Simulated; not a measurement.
# SiO2 (P3_121): Cu_i (void), q = +2, part 2 of 2

One charge state (+2) of a interstitial in SiO2 (P3_121), run in a cell of 72 host atoms with 1 Cu put in.

Plane-wave PAW DFT, r2SCAN; relaxation and single points of a defect supercell at fixed charge in a uniform background.

So far: The structure; Relaxation, r2SCAN.

**2. Relaxation, r2SCAN (continued)**

Level of this step: plane-wave PAW DFT, r2SCAN; relaxation of all atoms of a defect supercell at fixed charge in a uniform background; PAW set soft_1.

Relaxation path:

| step | energy less that of the first step (eV) | largest force component (eV/Å) |
| --- | --- | --- |
| 1 | 0.0000 | 6.4089 |
| 2 | -2.4628 | 4.2554 |
| 3 | -4.4209 | 1.9409 |
| 4 | -4.9463 | 1.1311 |
| 5 | -5.1588 | 1.0383 |
| 6 | -5.2284 | 0.5587 |
| 7 | -5.2516 | 0.1409 |
| 8 | -5.2626 | 0.1338 |
| 9 | -5.2664 | 0.0853 |
| 10 | -5.2682 | 0.0544 |
| 11 | -5.2690 | 0.0161 |
| 12 | -5.2690 | 0.0161 |

The atoms that moved most (Å, from the sites as typed, ahead of the random displacement, the mean shift of all atoms taken out):

| atom | dx | dy | dz | length |
| --- | --- | --- | --- | --- |
| O6 | 0.201 | -0.323 | -0.244 | 0.452 |
| O54 | 0.144 | -0.342 | 0.217 | 0.430 |
| Cu73 | 0.188 | -0.220 | -0.149 | 0.326 |
| O15 | -0.076 | 0.209 | 0.205 | 0.302 |
| O45 | -0.106 | 0.190 | -0.209 | 0.302 |
| O60 | -0.016 | -0.245 | -0.029 | 0.247 |
| O5 | 0.231 | 0.038 | 0.015 | 0.235 |
| Si1 | 0.212 | 0.076 | -0.055 | 0.232 |

The largest force component ends at 0.0161 eV/Å, within the tolerance of 0.02 eV/Å. The energy fell by 5.27 eV, counted from the randomly displaced start.

Neighbours of Cu73 at the end:

| atom | distance (Å) |
| --- | --- |
| O54 | 1.999 |
| O7 | 2.000 |
| O59 | 2.048 |
| O6 | 2.120 |
| O13 | 2.225 |
| Si1 | 2.567 |
| O44 | 2.660 |
| Si11 | 2.750 |
| Si39 | 2.751 |

**3. Levels and charges at this geometry**

Defect states can disperse in a cell of this size, so the energy is taken again at a 2×2×2 shifted mesh, on the relaxed structure. This run also reports how far each state near the gap is spread, and the spin density at the nuclei.

The sampling is now a 2×2×2 shifted mesh.

Contents of qp2_M1.point/input.yaml:

```yaml
crystal:
  checkpoint: "../qp2_M1.relax.run"
  host: checkpoint
total_charge: 2
basis:
  ecutwfc: 500
  xc_grid: 2
hamiltonian:
  xc: r2scan
  pseudopotentials: { kind: paw, paw: { folder: soft_1 } }
kpoints:
  mp_grid: { grid: [2, 2, 2], shift: [0.5, 0.5, 0.5] }
magnetization:
  spin_polarized: true
  initial_magnetization: 1
  spin_locking: { lock_magnetization: hard }
scf:
  occupations: { method: fermi_dirac, width: 0.01 }
  max_iter: 60
output:
  forces: true
  eigenvalues: true
  charged_corrections:
    epsilon: [2.49, 2.49, 2.52]
    static_epsilon: [4.64, 4.64, 4.86]
    defect_position: [1.0, 0.173454, 0.083333]
  eigenstates: { localisation: true }
  populations: true
  efg: {}
checkpoint:
  read: "../qp2_M1.relax.run"
  write: "../qp2_M1.point.run"
  compress: false
  write_wavefunctions: false
  write_every: 100000
```

On the command line:

```console
$ dft run input.yaml --threads 4 --pin off --max-ram 15073MiB --backend cpu --events-out ev --progress --plain --runs-dir out
```

Numbers of over 12 decimals in the logs are rounded to 6 here.

The log of the run:

```text
[...]
crystal.checkpoint: the structure is that of <dir>, a `relax` run, at its step 12: its result, under r2scan at a charge of 2 e; 73 atoms read, 0 with a starting moment; crystal.structure_sha256 for this input is
[...]
Crystal: 73 atoms, lattice volume = 908.797 Å³
Basis set: ecut = 500 eV, 23025 PW (Γ), exchange–correlation on 144×144×160 points (8 copies of the dense FFT grid, shifted against one another)
Bands: 274, of which v1, the nominal top of the filled ones, is band 201 counted from 1 (200 counted from 0)
Symmetry: 1 space group operations
[...]
k-points: 4 of 8 (time reversal used)
[...]
Stability of the state it starts from, as read at its close in the collinear treatment: not read, because the mixer in use, unlike msr1, does not test its closes by its own steps (another_mixer); its run was given moments
Starting moments: Σ|m| = 1 μB on 73 of 73 sites; this step starts from the density that it was given
[...]
SCF iter   6: F=-49360.791729 eV  HF=-49360.791729 eV  |F-HF|=7.45e-9  |Δ(HF+E_count)|=   3.04e-8  Δρ=1.18e-6 (↑1.13e-6 ↓1.18e-6)  dr2=4.20e-8  dr2_τ=3.08e-10  dr2_m=1.87e-10  M=1.000 μB ∫|m|=1.105 μB  ethr=2.49e-11  ⟨swp⟩=7.4  Hψ=7255  notcnv=0
SCF 1 converged in 6 iterations: F = -49360.791729 eV  dr2 = 4.20e-8
[...]
this state was not tested for a lower state beside it, because the mixer in use, unlike msr1, does not test its closes by its own steps (another_mixer; see scf.mixing.algorithm and scf.lower_state_search)
SCF converged after 6 iterations
Magnetization: 1.0000 μB (201.0000 up, 200.0000 down)
Absolute magnetization: 1.0992 μB (∫|ρ↑−ρ↓|, with the PAW one-centre terms)
[...]
Per-site moments (μB) at R_I (Å): [(-0.000493654, 0.649257), (-5.4291578321558996e-5, 0.658632), (2.2290640778780445e-6, 0.658832), [... 70 left out ...]
Free energy (F): -49360.791729 eV
[...]
Internal energy: -49360.791729 eV  (E = F + TS)
E sigma→0 (E₀):  -49360.791729 eV
Fermi energy:    2.840333 (↑ 5.530110, ↓ 2.837160) eV
[...]
--- Forces (eV/Å), atoms counted from 1 ---
  atom   1  Si    -0.00501004    -0.01545071     0.00999485
  atom   2  Si     0.00319963    -0.00017563     0.00165643
  [... 3 atoms left out ...]
  atom   6  O      0.00087137     0.00621503    -0.00512523
  atom   7  O     -0.00385786     0.00928716    -0.00454257
  [... 5 atoms left out ...]
  atom  13  O     -0.00070574    -0.00087335    -0.00358480
  [... 25 atoms left out ...]
  atom  39  Si    -0.00542856     0.00466246     0.00372965
  [... 4 atoms left out ...]
  atom  44  O      0.00595936     0.00416846     0.00389569
  [... 9 atoms left out ...]
  atom  54  O     -0.00473448     0.00174318    -0.00985427
  [... 4 atoms left out ...]
  atom  59  O      0.00141666    -0.00569113    -0.00486525
  [... 13 atoms left out ...]
  atom  73  Cu     0.00689706    -0.00475982     0.00897138
  max |Σ_I F_I| component: 6.72e-4 eV/Å
--- PAW observables at the nuclei: V_zz in 10²¹ V/m², potentials from the cell's mean, atoms counted from 1 ---
  atom   1  Si V_zz =    -3.929753   η = 0.5804   by run symmetry: allowed
            electrostatic potential = -1353.424717 V   contact ρ = 12845.302116 e/Å³   contact ρ_s (e/Å³): all electrons -0.021285, valence -0.020709
  atom   2  Si V_zz =    +3.106965   η = 0.5349   by run symmetry: allowed
[...]
atom   6  O  V_zz =    -8.501899   η = 0.7149   by run symmetry: allowed
[...]
atom   7  O  V_zz =    -9.977349   η = 0.4433   by run symmetry: allowed
[...]
atom  13  O  V_zz =    +8.512218   η = 0.6692   by run symmetry: allowed
[...]
atom  39  Si V_zz =    -2.807459   η = 0.7722   by run symmetry: allowed
[...]
atom  44  O  V_zz =    +9.265115   η = 0.1702   by run symmetry: allowed
[...]
atom  54  O  V_zz =    -9.378213   η = 0.4367   by run symmetry: allowed
[...]
atom  59  O  V_zz =    -9.211978   η = 0.5927   by run symmetry: allowed
[...]
atom  73  Cu V_zz =   +22.640541   η = 0.4068   by run symmetry: allowed
[...]
F Makov-Payne    = n/a  (the rows are of the electrons' constant alone; dft place-levels tells what screens the charge)
[...]
--- Band table (eV; the first three rows and the last of 8) ---
[...]
[... further k-points left out ...]
--- Löwdin populations: 73 sites ---
  site symbol       q [e]    m [muB]
     0     Si      2.2322    -0.0040
     1     Si      2.2107    -0.0007
  [... 3 atoms left out ...]
     5      O      6.8023     0.0492
     6      O      6.7930     0.0796
  [... 5 atoms left out ...]
    12      O      6.7794     0.0559
  [... 25 atoms left out ...]
    38     Si      2.2255    -0.0005
  [... 4 atoms left out ...]
    43      O      6.7845    -0.0012
  [... 9 atoms left out ...]
    53      O      6.7830     0.1018
  [... 4 atoms left out ...]
    58      O      6.8120     0.0362
  [... 13 atoms left out ...]
    72     Cu     17.6403     0.6475
  spilling = 0.013066 (of n_electrons = 401.000000)
```

Run time: 4.6 min. Hardware: 4 threads of Arm Neoverse V1, shared host; peak memory 6.4 GiB.

Reading the cycles: dr2 is the Hartree energy of the density residual (eV), the measure of convergence; HF is the Harris–Foulkes estimate of the energy, which meets the free energy F at convergence.

Under r2SCAN at a 2×2×2 shifted mesh the largest force component on this structure is 0.02 eV/Å.

States next to the filling edge at the first k-point, on the run's own zero (eigenstates.tsv). The participation number counts the atoms that a state is spread over, of 73; bands count from 0.

| spin | band | energy (eV) | occupation | participation | largest share on | share |
| --- | --- | --- | --- | --- | --- | --- |
| down | 194 | 2.236 | 1.00 | 29.5 | O36 | 0.07 |
| down | 195 | 2.259 | 1.00 | 28.4 | O35 | 0.06 |
| down | 196 | 2.336 | 1.00 | 18.7 | O32 | 0.14 |
| down | 197 | 2.365 | 1.00 | 25.2 | O63 | 0.09 |
| down | 198 | 2.406 | 1.00 | 23.5 | O50 | 0.11 |
| down | 199 | 2.430 | 1.00 | 27.3 | O70 | 0.09 |
| down | 200 | 3.242 | 0.00 | 2.1 | Cu73 | 0.68 |
| down | 201 | 8.925 | 0.00 | 13.6 | Cu73 | 0.22 |
| down | 202 | 9.954 | 0.00 | 50.2 | Cu73 | 0.06 |
| down | 203 | 10.356 | 0.00 | 45.3 | O13 | 0.05 |
| down | 204 | 10.379 | 0.00 | 50.3 | O41 | 0.04 |
| up | 195 | 2.226 | 1.00 | 27.2 | O36 | 0.07 |
| up | 196 | 2.257 | 1.00 | 27.9 | O35 | 0.06 |
| up | 197 | 2.336 | 1.00 | 19.0 | O32 | 0.14 |
| up | 198 | 2.364 | 1.00 | 25.3 | O63 | 0.09 |
| up | 199 | 2.406 | 1.00 | 23.7 | O50 | 0.11 |
| up | 200 | 2.429 | 1.00 | 26.7 | O70 | 0.09 |
| up | 201 | 8.827 | 0.00 | 11.6 | Cu73 | 0.25 |
| up | 202 | 9.930 | 0.00 | 51.6 | Cu73 | 0.06 |
| up | 203 | 10.342 | 0.00 | 44.8 | O13 | 0.05 |
| up | 204 | 10.371 | 0.00 | 50.1 | O41 | 0.04 |
| up | 205 | 10.947 | 0.00 | 54.5 | O27 | 0.04 |

Under r2SCAN at the first k-point of a 2×2×2 shifted mesh, the highest filled state is spin down, spread over 27 of 73 atoms, and the lowest empty one, 0.81 eV above it, is spin down, spread over 2 of 73 atoms.

Löwdin populations of the atoms near the centre, and their excess over far atoms of the same element, which can also hold differences between inequivalent host sites (the log counts sites from 0):

| atom | distance from the centre (Å) | electrons | excess |
| --- | --- | --- | --- |
| Cu73 | 0.33 | 17.640 | - |
| O6 | 1.85 | 6.802 | 0.020 |
| O54 | 1.88 | 6.783 | 0.001 |
| O59 | 2.18 | 6.812 | 0.030 |
| O7 | 2.20 | 6.793 | 0.011 |
| O13 | 2.40 | 6.779 | -0.003 |
| O44 | 2.53 | 6.785 | 0.002 |
| Si39 | 2.68 | 2.226 | 0.040 |

The largest moments in the atoms' spheres: Cu73 0.69, O54 0.07, O7 0.06, O13 0.05, O6 0.04, O59 0.03 μB.

Contact couplings A = (2/3) μ0 ge μB gN μN ρs / (2S h), for each element's most abundant magnetic isotope:

| atom | isotope | distance from the centre (Å) | contact spin density (e/Å³) | A (MHz) |
| --- | --- | --- | --- | --- |
| Cu73 | 63Cu | 0.33 | -0.990 | -174.0 |
| O54 | 17O | 1.88 | 0.460 | -41.3 |
| O7 | 17O | 2.20 | 0.400 | -35.9 |
| O6 | 17O | 1.85 | 0.233 | -20.9 |
| O59 | 17O | 2.18 | 0.180 | -16.2 |
| O13 | 17O | 2.40 | 0.0988 | -8.9 |
| Si11 | 29Si | 2.82 | -0.0276 | 3.6 |
| Si1 | 29Si | 2.70 | -0.0213 | 2.8 |
| Si37 | 29Si | 2.97 | -0.0178 | 2.3 |
| Si21 | 29Si | 2.95 | -0.0133 | 1.8 |

**4. What came out**

```
charge                                                                 : +2
total moment                                                           : 1.00 μB, locked in the input
energy gained in the first finished relaxation of this state as set up : 5.27 eV, from the start as set up
largest displacement from the places given at the start                : 0.45 Å
neighbours of Cu73                                                     : O 2.00, O 2.00, O 2.05, O 2.12, O 2.22, Si 2.57 Å
highest filled state at the first k-point                              : spin down, spread over 27 of 73 atoms
lowest empty state at the first k-point                                : 0.81 eV above it, spin down, spread over 2 of 73 atoms
largest moment in an atom's sphere                                     : 0.69 μB on Cu73
largest contact hyperfine coupling                                     : -174 MHz (63Cu, Cu73)
```

In words: At charge +2 the cell relaxes by 5.27 eV from its start (a figure that depends in part on that start) in its first finished relaxation; after the last one (r2SCAN) atoms stand up to 0.45 Å from the places given at the start; at the first k-point the highest filled state is spread over 27 of 73 atoms and the lowest empty one lies 0.81 eV above it. The energy fell by 5.269 eV from the randomly displaced start; against the sites as typed, O6 ends farthest off, by 0.45 Å, once the mean shift is taken out. Atoms in the farther half of the cell moved by 0.10 Å (median): the host may distort by itself, the coarse k-points may move its atoms, or the cell is too small for the defect's strain, so these moves and energies may not be those of an isolated defect. Keep in mind: r2SCAN makes the gap too small and tends to spread out bound carriers.

[Logs are printed without paths, hosts, clocks, repeated set-up lines and the standing remarks that a program may print on its own settings, such as how far it seeks lower states.]

[Hosts, paths, dates, database ids (printed as entryN), source tags and the programs' standing remarks are cut or masked in the printed files.]

[A defect's name tells the site on which it was built; relaxed atoms can leave that site.]

[For some hosts the program warned that the k-mesh of the response run may be too coarse for force constants and the static dielectric constant; such warnings are not shown here.]
